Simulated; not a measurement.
# Magnetic state of EuMg2Sb2 from several starts

A self-consistent run ends on one state, which hangs on the start. Several orders of EuMg2Sb2 are therefore started and their energies compared.

Method: PBEsol with U = 6 eV on Eu f; plane-wave spin-polarised DFT, collinear, default PAW files, self-consistent single point.

The experiments to compare with:

“A-type antiferromagnetic order in semiconducting EuMg2Sb2 single crystals” (2022, arxiv:2204.05261) reports for EuMg2Sb2, trigonal CaAl2Si2-type, by isothermal magnetization up to 5.5 T (flux-grown single crystal, 1.8 K): moment (saturation moment per Eu, both field directions) 7 ± 0.5 μB [field-induced saturation moment above the critical fields, not the zero-field ordered …].

This is a report of a sequence of runs, with most program output left out.

## 1. Set-up

It takes space group P-3m1 (No. 164, trigonal). Conventional cell: a = 4.695 Å, b = 4.695 Å, c = 7.724 Å, α = 90.00°, β = 90.00°, γ = 120.00°. Eu has 6 Sb at 3.34 Å nearest. Nearest to Mg lie 4 Sb at 2.86 to 2.92 Å. Nearest to Sb lie 4 Mg at 2.86 to 2.92 Å and 3 Eu at 3.34 Å. Farther neighbours are not listed.

## 2. Order 1, typed as ferro +

A self-consistent run from these starting moments shows which magnetic state they lead to.

All moments start parallel, the simplest order.

The input, input.yaml:

```yaml
crystal:
  lattice:
    - [4.695, 0.0, 0.0]
    - [-2.3475, 4.0659892708, 0.0]
    - [0.0, 0.0, 7.724]
  atoms:
    - { symbol: Eu, position: [0.0, 0.0, 0.0], spin: 7.0 }
    - { symbol: Mg, position: [0.3333333333, 0.6666666667, 0.6308] }
    - { symbol: Mg, position: [0.6666666667, 0.3333333333, 0.3692] }
    - { symbol: Sb, position: [0.6666666667, 0.3333333333, 0.7471] }
    - { symbol: Sb, position: [0.3333333333, 0.6666666667, 0.2529] }
magnetization:
  spin_polarized: true
kpoints:
  mp_grid: { grid: [10, 10, 6] }
hamiltonian:
  xc: pbesol
  hubbard:
    sites: [{ species: Eu, l: f, u_eff: 6.0 }]
    projectors: ortho-atomic
scf:
  occupations: { method: fermi_dirac, width: 0.1 }
  lower_state_search: "off"
checkpoint:
  write: ground.run
  compress: false
  write_wavefunctions: false
  write_every: 100000
```

The run is started by

```bash
dft run input.yaml --threads 4 --pin off --max-ram 8192MiB --backend cpu --events-out ev --progress --plain --runs-dir out
```

Elapsed: 24 s, on 4 threads of Arm Neoverse V1, shared host; peak memory 1.1 GiB.

Site moment by atom:

| atom | site moment (μB) |
| --- | --- |
| Eu1 | 6.95 |
| Mg2 | -0.01 |
| Mg3 | -0.01 |
| Sb4 | -0.02 |
| Sb5 | -0.02 |

The run ends ferromagnetic, with moments up to 6.95 μB.

## 3. Order 2, typed as antiferro q=(0,1/2,0) +−

Wavevectors q are in fractions of the reciprocal vectors of the first cell as typed.

Now an order with opposed moments, at the same cutoff and smearing.

The cell is doubled to 10 atoms to hold this order.

input.yaml, the sections that differ from step 2:

```yaml
crystal:
  lattice:
    - [4.695, 0.0, 0.0]
    - [-4.695, 8.1319785416, 0.0]
    - [0.0, 0.0, 7.724]
  atoms:
    - { symbol: Eu, position: [0.0, 0.0, 0.0], spin: 7.0 }
    - { symbol: Eu, position: [0.0, 0.5, 0.0], spin: -7.0 }
    - { symbol: Mg, position: [0.3333333333, 0.3333333334, 0.6308] }
    - { symbol: Mg, position: [0.3333333333, 0.8333333333, 0.6308] }
    - { symbol: Mg, position: [0.6666666667, 0.1666666666, 0.3692] }
    - { symbol: Mg, position: [0.6666666667, 0.6666666666, 0.3692] }
    - { symbol: Sb, position: [0.6666666667, 0.1666666666, 0.7471] }
    - { symbol: Sb, position: [0.6666666667, 0.6666666666, 0.7471] }
    - { symbol: Sb, position: [0.3333333333, 0.3333333334, 0.2529] }
    - { symbol: Sb, position: [0.3333333333, 0.8333333333, 0.2529] }
kpoints:
  mp_grid: { grid: [10, 5, 6] }
output:
  write_density: true
  write_potential: true
  elf: true
  volumetric_format: npy
# magnetization, hamiltonian, scf, checkpoint: as in step 2
```

Wall time 2.3 min (4 threads); peak memory 3.9 GiB.

Site moment by atom:

| atom | site moment (μB) |
| --- | --- |
| Eu1 | 6.95 |
| Eu2 | -6.95 |
| Mg3 | 0.00 |
| Mg4 | 0.00 |
| Mg5 | 0.00 |
| Mg6 | 0.00 |
| Sb7 | 0.00 |
| Sb8 | 0.00 |
| Sb9 | 0.00 |
| Sb10 | 0.00 |

The run ends antiferromagnetic, with moments up to 6.95 μB, 0.0650 meV an atom above the first run in free energy.

## 4. The states side by side

Lowest of the starts tried; no proof of the ground state. Ranking, by row:

| typed order | final state | order kept | energy over the lowest (meV an atom) | energy (meV a magnetic atom) | largest moment (μB) | net moment (μB a cell) | atoms |
| --- | --- | --- | --- | --- | --- | --- | --- |
| ferro + | ferromagnetic | yes | 0 | 0 | 6.949 | 7 | 5 |
| antiferro q=(0,1/2,0) +- | antiferromagnetic | yes | 0.065 | 0.325 | 6.952 | 0 | 10 |

## 5. Results

* lowest state found: ferromagnetic (typed ferro +)
* largest site moment in that state: 6.95 μB
* net moment a cell in that state: 7 μB
* next state: antiferromagnetic, 0.325 meV a magnetic atom higher

What this shows: Of the runs that finished, the ferromagnetic state from the start «ferro +» lies lowest, with moments up to 6.95 μB, 0.32 meV a magnetic atom below the next, an antiferromagnetic state. The two lowest states lie so close that the mesh, the functional or spin–orbit coupling could swap them. The moments on Eu change by no more than 1 % between the orders, so they keep their size. These are free energies at a smearing of 0.1 eV; extrapolated to zero width the step to the next state is 0.140 meV a magnetic atom.

To bear in mind: Only 2 distinct end states were reached, which is no proof of the ground state: further patterns and wavevectors are not in the ranking. Computed site moments are spin alone, and a bulk measurement is set against the net moment of the parallel state; measured ones hold the orbital part as well. The cell is a database entry; whether it is the phase that this substance takes at low temperature was not checked, so the results belong to this structure alone. The program's own search for lower states was off in the run that this rests on. The 4f shell is half filled, so it carries no orbital moment to first order.

Calculation against experiment:

```
                                     quantity  measured  PBEsol with U = 6 eV on Eu f
moment (net of the parallel state, a Eu) (μB)         7                 7.00 (+0.0 %)
```

Measured values from arxiv:2204.05261 (2022).

How well it matches: The moment matches within 0.05 %. No cell relaxation is part of this session.

[Logs and program files are shortened in this print: banners, set-up blocks, solver, clock and traceback lines can be left out without a mark of their own.]

[Logs are printed without paths, hosts, clocks, repeated set-up lines and the standing remarks that a program may print on its own settings, such as how far it seeks lower states.]

[Hosts, paths, dates, database ids (printed as entryN), source tags and the programs' standing remarks are cut or masked in the printed files.]

[Where a cell is said to come from a database of computed structures, the database is the Materials Project.]
